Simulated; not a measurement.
# Si (I4_1/amd, 2 atoms in the cell): heat capacity C_V against temperature, fitted and tested on a withheld row

This is not the structure that Si takes at ambient pressure and room temperature (diamond type); it is a model or a phase of other conditions.

System: Si (I4_1/amd, 2 atoms in the cell), 2 Si in the cell. Cell as run: a = 3.611, b = 3.611, c = 3.611 Å, angles 97.6, 97.6, 137.5°, 2 atoms. From the study “Si (I4_1/amd, 2 atoms in the cell): from the cell to its phonons”.

Method: DFT LDA, scalar-relativistic, plane waves, PAW. Settings shared by all rows: cutoff 420 eV, 16×16×16 k-mesh, 4×4×4 q-mesh, Methfessel-Paxton occupations, smearing width 0.15 eV. These are harmonic frequencies at zero temperature: anharmonic shifts, linewidths and thermal expansion are left out.

Harmonic thermodynamic functions per atom, from the density of states. Interpolated from a 4×4×4 q mesh.

Computed values, one withheld:

```tsv
temperature (K)	heat capacity C_V (J/mol-atom/K)
0	0.00
50	3.67
100	11.52
200	19.64
300	22.31
400	23.40
500	23.94
600	?
700	24.42
800	24.54
900	24.62
1000	24.68
```

Fit the rows given and predict the heat capacity C_V at temperature = 600 K.

**Law.** At high temperature the harmonic heat capacity approaches 3R as C_V = 3R (1 − Θ²/20T² + b/T⁴), a parabola in 1/T², with Θ the second-moment Debye temperature. Only rows above 0.85 × 3R are used. In symbols, C_V = c0 + c1 w + c2 w², w = 10⁴/T², with heat capacity C_V in J/mol-atom/K.

**Fit.** Least squares on 7 rows gives c0 = 24.9359, c1 = -25.6956 and c2 = 18.5307.

```tsv
temperature (K)	w	computed	fit	computed − fit
300	0.11111	22.31	22.310	0.000
400	0.0625	23.40	23.402	-0.002
500	0.04	23.94	23.938	0.002
700	0.020408	24.42	24.419	0.001
800	0.015625	24.54	24.539	0.001
900	0.012346	24.62	24.621	-0.001
1000	0.01	24.68	24.681	-0.001
```

The intercept, 24.94, stands against 3R = 24.94 J/(mol K). From the linear term, Θ = √(−20 × 10⁴ c1 / c0) = 454 K.

**Prediction.** At temperature = 600 K, w = 0.027778, so the law predicts 24.236 J/mol-atom/K. The computed value is 24.24 J/mol-atom/K, within one unit of its last digit of the prediction. The row lies between fitted rows, so this is an interpolation. The miss is of the size of the rounding of the printed values.

Cost of the run (DFPT phonons, LDA, Si, 2 atoms, k-mesh 16×16×16, cutoff 420 eV, q-mesh 4×4×4): 4.6 min of wall time on 4 threads of Arm Neoverse V1, shared host.

[Logs are printed without paths, hosts, clocks, repeated set-up lines and the standing remarks that a program may print on its own settings, such as how far it seeks lower states.]

[Hosts, paths, dates, database ids (printed as entryN), source tags and the programs' standing remarks are cut or masked in the printed files.]
